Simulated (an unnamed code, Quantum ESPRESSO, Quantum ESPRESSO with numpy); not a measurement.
# Quantum ESPRESSO and the unnamed code on the carriers of TlBr, part 3 of 4

Aim: do two plane-wave programs agree on the gap, masses and deformation potentials of TlBr?

Quantum ESPRESSO 7.5 and the unnamed code; DFT LDA, scalar-relativistic, plane waves, PseudoDojo norm-conserving pseudopotentials.

So far, gap on the ground-state mesh (eV): step 2 (ground state, Quantum ESPRESSO) 1.49. Also electron density-of-states mass at 300 K (m_e): step 5 (transport from the interpolated bands, Quantum ESPRESSO) 0.678.

**6. Deformation potentials, Quantum ESPRESSO**

Levels of different cells share no zero. Differences between bands need none; single edges are taken against the potential at the nuclei and a deep semicore band.

This step gave:

* bulk modulus: 26.5 GPa
* conduction volume potential: 0.05 eV, from the electrostatic potential at the nuclei
* valence volume potential: -4.311 eV, from the electrostatic potential at the nuclei
* C11: 63.6 GPa
* C12: 7.9 GPa
* C44: 2.8 GPa
* Ξu of the L valleys: 3.705 eV, Herring-Vogt Xi_u of that conduction valley
* effective acoustic potentials: 2.73 eV, electrons, as the scattering model takes them: the volume part, with a shear part where a uniaxial potential or b and d were obtained; below cubic symmetry the r.m.s. over the strain directions that were run, each counted once
* volume deformation potential of the gap: 4.361 eV, dE_gap/dlnV
* pressure coefficient of the gap: -164.4 meV/GPa

Central differences at +-0.01; hydro per unit volume strain; trig: xy = yz = xz; mean over a degenerate set; potential at the nuclei: smooth potential under a Gaussian of 0.2 Å, mean over atoms; neither reference gives absolute potentials. Deformation, by row:

```
strain        band  point  kx (Å⁻¹)  ky (Å⁻¹)  kz (Å⁻¹)  dE/d(strain), from the electrostatic potential at the nuclei (eV)  the same from the deepest semicore band (eV)  lowest branch less the mean (eV)  highest branch less the mean (eV)
 hydro  conduction      L      0.49     -0.49      0.49                                                               0.05                                             -                                 -                                  -
 hydro     valence      L      0.49     -0.49      0.49                                                             -4.311                                             -                                 -                                  -
    zz  conduction      L      0.49     -0.49      0.49                                                               0.05                                          -2.3                                 -                                  -
    zz     valence      L      0.49     -0.49      0.49                                                             -4.319                                        -6.668                                 -                                  -
  trig  conduction      L      0.49     -0.49      0.49                                                              -2.48                                             -                                 -                                  -
  trig  conduction      L     -0.49     -0.49     -0.49                                                                7.4                                             -                                 -                                  -
  trig     valence      L      0.49     -0.49      0.49                                                             -2.202                                             -                                 -                                  -
  trig     valence      L     -0.49     -0.49     -0.49                                                              6.606                                             -                                 -                                  -
```

One per cent more volume, by uniform scaling, moves the gap of 1.49 eV by +44 meV.

**7. Zone-centre phonons and dielectric response, Quantum ESPRESSO**

Polar scattering is set by the two dielectric constants and the longitudinal optical modes, which linear response at the zone centre gives.

This step: DFT LDA, scalar-relativistic, plane waves, PseudoDojo norm-conserving pseudopotentials (Quantum ESPRESSO 7.5).

The input, ph.in:

```
phonons
&inputph
   prefix = 'x'
   outdir = './tmp'
   fildyn = 'g.dyn'
   tr2_ph = 1.0d-16
   epsil = .true.
/
0.000000000 0.000000000 0.000000000
```

The input, scf.in:

```
&control
   calculation = 'scf'
   prefix = 'x'
   outdir = './tmp'
   pseudo_dir = './pseudo'
   tprnfor = .true.
   tstress = .true.
/
&system
   ibrav = 0
   nat = 2
   ntyp = 2
   ecutwfc = 62.0
   occupations = 'fixed'
   nbnd = 12
/
&electrons
   conv_thr = 1.0d-12
   mixing_beta = 0.7
   electron_maxstep = 100
/
ATOMIC_SPECIES
 Tl    204.3800  Tl.upf
 Br     79.9040  Br.upf
CELL_PARAMETERS angstrom
     0.000000000    3.208717832    3.208717832
     3.208717832    0.000000000    3.208717832
     3.208717832    3.208717832    0.000000000
ATOMIC_POSITIONS crystal
 Tl     0.000000000   0.000000000   0.000000000
 Br     0.500000000   0.500000000   0.500000000
K_POINTS automatic
 6 6 6 0 0 0
```

Started as:

```sh
$ OMP_NUM_THREADS=1 mpirun -n 4 ph.x -nk 4 -in ph.in > ph.out
```

Log:

```text
[banner, memory and clock lines left out]
Program PHONON v.7.5

     ./tmp/x.save/

     IMPORTANT: XC functional enforced from input :
     Exchange-correlation= PW
                           (   1   4   0   0   0   0   0)
     Any further DFT definition will be discarded
     Please, verify this is what you really want

     G-vector sticks info

     Reading collected, re-writing distributed wavefunctions in ./tmp/

     Number and degeneracy of irreps per q-point
       N         xq(1)         xq(2)         xq(3)   N irreps
       1   0.000000000   0.000000000   0.000000000       2
        3   3

     Calculation of q =    0.0000000   0.0000000   0.0000000

     phonons

     bravais-lattice index     =            0
     lattice parameter (alat)  =       8.5752  a.u.
     unit-cell volume          =     445.8833 (a.u.)^3
     number of atoms/cell      =            2
     number of atomic types    =            2
     kinetic-energy cut-off    =      62.0000  Ry
     charge density cut-off    =     248.0000  Ry
     convergence threshold     =      1.0E-16
     beta                      =       0.7000
     number of iterations used =            4
     Exchange-correlation= PW
                           (   1   4   0   0   0   0   0)

     celldm(1)=    8.57522  celldm(2)=    0.00000  celldm(3)=    0.00000
     celldm(4)=    0.00000  celldm(5)=    0.00000  celldm(6)=    0.00000

     crystal axes: (cart. coord. in units of alat)
               a(1) = (  0.0000  0.7071  0.7071 )
               a(2) = (  0.7071  0.0000  0.7071 )
               a(3) = (  0.7071  0.7071  0.0000 )

     reciprocal axes: (cart. coord. in units 2 pi/alat)
               b(1) = ( -0.7071  0.7071  0.7071 )
               b(2) = (  0.7071 -0.7071  0.7071 )
               b(3) = (  0.7071  0.7071 -0.7071 )

     Atoms inside the unit cell:

     Cartesian axes

     site n.  atom      mass           positions (alat units)
        1  Tl    204.3800   tau(    1) = (    0.00000    0.00000    0.00000  )
        2  Br     79.9040   tau(    2) = (    0.70711    0.70711    0.70711  )

     Computing dynamical matrix for
                    q = (   0.0000000   0.0000000   0.0000000 )

     49 Sym.Ops. (with q -> -q+G )

     G cutoff =  461.9370  (  29603 G-vectors)     FFT grid: ( 45, 45, 45)
     number of k points=    16
                       cart. coord. in units 2pi/alat
        k(    1) = (   0.0000000   0.0000000   0.0000000), wk =   0.0092593
        k(    2) = (   0.1178511   0.1178511  -0.1178511), wk =   0.0740741
        k(    3) = (   0.2357023   0.2357023  -0.2357023), wk =   0.0740741
        k(    4) = (  -0.3535534  -0.3535534   0.3535534), wk =   0.0370370
        k(    5) = (   0.2357023   0.0000000  -0.0000000), wk =   0.0555556
        k(    6) = (   0.3535534   0.1178511  -0.1178511), wk =   0.2222222
        k(    7) = (  -0.2357023  -0.4714045   0.4714045), wk =   0.2222222
        k(    8) = (  -0.1178511  -0.3535534   0.3535534), wk =   0.2222222
        k(    9) = (   0.0000000  -0.2357023   0.2357023), wk =   0.1111111
        k(   10) = (   0.4714045   0.0000000  -0.0000000), wk =   0.0555556
        k(   11) = (  -0.1178511  -0.5892557   0.5892557), wk =   0.2222222
        k(   12) = (  -0.0000000  -0.4714045   0.4714045), wk =   0.1111111
        k(   13) = (  -0.7071068   0.0000000   0.0000000), wk =   0.0277778
        k(   14) = (  -0.2357023  -0.4714045   0.7071068), wk =   0.2222222
        k(   15) = (  -0.1178511  -0.3535534   0.5892557), wk =   0.2222222
        k(   16) = (  -0.7071068   0.2357023   0.0000000), wk =   0.1111111

     PseudoPot. # 1 for Tl read from file:
     ./pseudo/Tl.upf
     Pseudo is Norm-conserving + core correction, Zval = 13.0
     Using radial grid of 1936 points,  6 beta functions with:
                l(1) =   0
                l(2) =   0
                l(3) =   1
                l(4) =   1
                l(5) =   2
                l(6) =   2

     PseudoPot. # 2 for Br read from file:
     ./pseudo/Br.upf
     Pseudo is Norm-conserving + core correction, Zval =  7.0
     Using radial grid of 1084 points,  6 beta functions with:
                l(1) =   0
                l(2) =   0
                l(3) =   1
                l(4) =   1
                l(5) =   2
                l(6) =   2

     Mode symmetry, O_h (m-3m)  point group:

     Electric field:
     Dielectric constant
     Born effective charges as d Force / d E

     Atomic displacements:
     There are    2 irreducible representations

     Representation     1      3 modes -  To be done

     Representation     2      3 modes -  To be done

     Alpha used in Ewald sum =   2.4000

     Electric Fields Calculation

      thresh= 1.000E-02 alpha_mix =  0.700 |ddv_scf|^2 =  3.727E-07

      thresh= 6.105E-05 alpha_mix =  0.700 |ddv_scf|^2 =  2.634E-07

      thresh= 5.132E-05 alpha_mix =  0.700 |ddv_scf|^2 =  3.431E-09

      thresh= 5.858E-06 alpha_mix =  0.700 |ddv_scf|^2 =  3.575E-11

      thresh= 5.979E-07 alpha_mix =  0.700 |ddv_scf|^2 =  4.598E-13

      thresh= 6.781E-08 alpha_mix =  0.700 |ddv_scf|^2 =  2.090E-15

      thresh= 4.572E-09 alpha_mix =  0.700 |ddv_scf|^2 =  4.171E-17

     End of electric fields calculation

          Dielectric constant in cartesian axis

          (       6.185190694      -0.000000000      -0.000000000 )
          (       0.000000000       6.185190694      -0.000000000 )
          (      -0.000000000       0.000000000       6.185190694 )

          Effective charges (d Force / dE) in cartesian axis without acoustic sum rule applied (asr)

           atom    1  Tl    Mean Z*:        1.94590
      Ex  (        1.94590        0.00000        0.00000 )
      Ey  (        0.00000        1.94590        0.00000 )
      Ez  (        0.00000        0.00000        1.94590 )
           atom    2  Br    Mean Z*:       -1.96269
      Ex  (       -1.96269        0.00000        0.00000 )
      Ey  (        0.00000       -1.96269       -0.00000 )
      Ez  (        0.00000       -0.00000       -1.96269 )

          Effective charges Sum: Mean:       -0.01679
             -0.01679        0.00000        0.00000
              0.00000       -0.01679        0.00000
              0.00000        0.00000       -0.01679

          Effective charges (d Force / dE) in cartesian axis with asr applied:
           atom    1  Tl    Mean Z*:        1.95430
      E*x (        1.95430        0.00000        0.00000 )
      E*y (        0.00000        1.95430        0.00000 )
      E*z (        0.00000        0.00000        1.95430 )
           atom    2  Br    Mean Z*:       -1.95430
      E*x (       -1.95430       -0.00000       -0.00000 )
      E*y (       -0.00000       -1.95430       -0.00000 )
      E*z (       -0.00000       -0.00000       -1.95430 )

     Representation #   1 modes #   1   2   3

     Self-consistent Calculation

      thresh= 1.000E-02 alpha_mix =  0.700 |ddv_scf|^2 =  1.387E-07

      thresh= 3.725E-05 alpha_mix =  0.700 |ddv_scf|^2 =  3.544E-08

      thresh= 1.882E-05 alpha_mix =  0.700 |ddv_scf|^2 =  2.567E-09

      thresh= 5.067E-06 alpha_mix =  0.700 |ddv_scf|^2 =  3.605E-11

      thresh= 6.004E-07 alpha_mix =  0.700 |ddv_scf|^2 =  2.593E-13

      thresh= 5.093E-08 alpha_mix =  0.700 |ddv_scf|^2 =  1.139E-15

      thresh= 3.375E-09 alpha_mix =  0.700 |ddv_scf|^2 =  4.062E-17

     End of self-consistent calculation

     Convergence has been achieved

     Representation #   2 modes #   4   5   6

     Self-consistent Calculation

      thresh= 1.000E-02 alpha_mix =  0.700 |ddv_scf|^2 =  1.795E-06

      thresh= 1.340E-04 alpha_mix =  0.700 |ddv_scf|^2 =  1.605E-06

      thresh= 1.267E-04 alpha_mix =  0.700 |ddv_scf|^2 =  6.131E-10

      thresh= 2.476E-06 alpha_mix =  0.700 |ddv_scf|^2 =  2.081E-11

      thresh= 4.562E-07 alpha_mix =  0.700 |ddv_scf|^2 =  1.980E-12

      thresh= 1.407E-07 alpha_mix =  0.700 |ddv_scf|^2 =  5.930E-15

      thresh= 7.700E-09 alpha_mix =  0.700 |ddv_scf|^2 =  1.119E-16

      thresh= 1.058E-09 alpha_mix =  0.700 |ddv_scf|^2 =  3.268E-19

     End of self-consistent calculation

     Convergence has been achieved

     Number of q in the star =    1
     List of q in the star:
          1   0.000000000   0.000000000   0.000000000

          Dielectric constant in cartesian axis

          (       6.185190694      -0.000000000      -0.000000000 )
          (       0.000000000       6.185190694      -0.000000000 )
          (      -0.000000000       0.000000000       6.185190694 )

          Effective charges (d Force / dE) in cartesian axis without acoustic sum rule applied (asr)

           atom    1  Tl    Mean Z*:        1.94590
      Ex  (        1.94590        0.00000        0.00000 )
      Ey  (        0.00000        1.94590        0.00000 )
      Ez  (        0.00000        0.00000        1.94590 )
           atom    2  Br    Mean Z*:       -1.96269
      Ex  (       -1.96269        0.00000        0.00000 )
      Ey  (        0.00000       -1.96269       -0.00000 )
      Ez  (        0.00000       -0.00000       -1.96269 )

          Effective charges Sum: Mean:       -0.01679
             -0.01679        0.00000        0.00000
              0.00000       -0.01679        0.00000
              0.00000        0.00000       -0.01679

          Effective charges (d Force / dE) in cartesian axis with asr applied:
           atom    1  Tl    Mean Z*:        1.95430
      E*x (        1.95430        0.00000        0.00000 )
      E*y (        0.00000        1.95430        0.00000 )
      E*z (        0.00000        0.00000        1.95430 )
           atom    2  Br    Mean Z*:       -1.95430
      E*x (       -1.95430       -0.00000       -0.00000 )
      E*y (       -0.00000       -1.95430       -0.00000 )
      E*z (       -0.00000       -0.00000       -1.95430 )

     Diagonalizing the dynamical matrix

     q = (    0.000000000   0.000000000   0.000000000 )

 **************************************************************************
     freq (    1) =       0.090659 [THz] =       3.024049 [cm-1]
     freq (    2) =       0.090659 [THz] =       3.024049 [cm-1]
     freq (    3) =       0.090659 [THz] =       3.024049 [cm-1]
     freq (    4) =       2.034355 [THz] =      67.858778 [cm-1]
     freq (    5) =       2.034355 [THz] =      67.858778 [cm-1]
     freq (    6) =       2.034355 [THz] =      67.858778 [cm-1]
 **************************************************************************

     Mode symmetry, O_h (m-3m)  point group:

     freq (   1-   3) =          3.0  [cm-1]   --> T_1u G_15  G_4- I
     freq (   4-   6) =         67.9  [cm-1]   --> T_1u G_15  G_4- I
```

Numbers from this step:

- Γ frequencies: 3.02, 3.02, 3.02, 67.86, 67.86, 67.86 cm⁻¹ (negative: imaginary), no sum rule, no LO-TO term
- Γ symmetry: T_1u G_15 G_4- I, T_1u G_15 G_4- I, T_1u G_15 G_4- I, T_1u G_15 G_4- I, T_1u G_15 G_4- I, T_1u G_15 G_4- I

ε∞:

```
6.19 0.00 0.00
0.00 6.19 0.00
0.00 0.00 6.19
```

Born charge (rows field, columns displacement), before the sum rule (e), principal values of the symmetric part by kind of site:

```
atom  atoms with these values    low  middle   high   mean
 Tl1                        1   1.95    1.95   1.95   1.95
 Br2                        1  -1.96   -1.96  -1.96  -1.96
```

In full for Tl1:

```
1.95 0.00 0.00
0.00 1.95 0.00
0.00 0.00 1.95
```

Normalised displacements of the dynamical-matrix file; no sum rule. Modes at Γ, with each element's share of the kinetic energy:

```
mode  frequency (cm⁻¹)          symmetry  Tl %  Br %
   1               3.0  T_1u G_15 G_4- I    72    28
   2               3.0  T_1u G_15 G_4- I    72    28
   3               3.0  T_1u G_15 G_4- I    72    28
   4              67.9  T_1u G_15 G_4- I    28    72
   5              67.9  T_1u G_15 G_4- I    28    72
   6              67.9  T_1u G_15 G_4- I    28    72
```

Displacements in mode 5 (67.9 cm⁻¹), the largest set to 1:
```
Tl1  0.13 -0.08 -0.39
Br2 -0.33  0.21  1.00
```

The ε∞ is isotropic, 6.19. Mean Born charge (rows field, columns displacement), before the sum rule: Tl1 1.95, Br2 -1.96 e.

**8. Modes, infrared intensities and the static constant, Quantum ESPRESSO**

The dynamical matrix is diagonalised with the sum rule, and the modes' dipoles give the ionic part of the static constant.

The input, dynmat.in:

```
&input
   fildyn = 'g.dyn'
   asr = 'simple'
   fileig = 'dynmat.eig'
   lperm = .true.
/
```

Started as:

```sh
$ dynmat.x -in dynmat.in > dynmat.out
```

Log:

```text
[banner, memory and clock lines left out]
Program DYNMAT v.7.5

     Reading Dynamical Matrix from file g.dyn
     ...Force constants read
     ...epsilon and Z* read
     A direction for q was not specified:TO-LO splitting will be absent

     Polarizability (A^3 units)
     multiply by 0.366516 for Clausius-Mossotti correction
        27.263364    0.000000   -0.000000
        -0.000000   27.263364    0.000000
        -0.000000   -0.000000   27.263364

     IR activities are in (D/A)^2/amu units

# mode   [cm-1]    [THz]      IR
    1     -0.00   -0.0000    0.0000
    2     -0.00   -0.0000    0.0000
    3     -0.00   -0.0000    0.0000
    4     67.76    2.0313    1.5339
    5     67.76    2.0313    1.5339
    6     67.76    2.0313    1.5339

Electronic dielectric permittivity tensor (relative, adimensional)
         6.185191    0.000000   -0.000000
        -0.000000    6.185191    0.000000
        -0.000000   -0.000000    6.185191

 ... with zone-center polar mode contributions
        16.970235    0.000000    0.000000
         0.000000   16.970235    0.000000
         0.000000    0.000000   16.970235
```

Numbers from this step:

```yaml
frequencies: 0, 0, 0, 67.76, 67.76, 67.76 cm⁻¹
```

Unit eigenvectors of the mass-weighted matrix after the sum rule; no LO-TO term. Modes at Γ, with each element's share of the kinetic energy:

```
mode  frequency (cm⁻¹)          symmetry  Tl %  Br %
   1               0.0  T_1u G_15 G_4- I    72    28
   2               0.0  T_1u G_15 G_4- I    72    28
   3               0.0  T_1u G_15 G_4- I    72    28
   4              67.8  T_1u G_15 G_4- I    28    72
   5              67.8  T_1u G_15 G_4- I    28    72
   6              67.8  T_1u G_15 G_4- I    28    72
```

Each mode apart, no LO-TO term. Lines of the infrared spectrum (strongest = 100):

```
position (cm⁻¹)  lines merged             label  IR intensity, relative
             68             3  T_1u G_15 G_4- I                     100
```

ε₀ (ions relaxed, fixed cell):

```
16.97  0.00  0.00
 0.00 16.97  0.00
 0.00  0.00 16.97
```

The highest mode in this list at Γ, 67.8 cm⁻¹, is mostly motion of Br (72 % of the kinetic energy). The strongest infrared line lies at 68 cm⁻¹ (T_1u G_15 G_4- I).

(Continued in part 4 of 4.)

[Launcher and loader lines and one remark on files are left out of these logs.]

[Logs are printed without paths, hosts, clocks, repeated set-up lines and the standing remarks that a program may print on its own settings, such as how far it seeks lower states.]

[Hosts, paths, dates, database ids (printed as entryN), source tags and the programs' standing remarks are cut or masked in the printed files.]
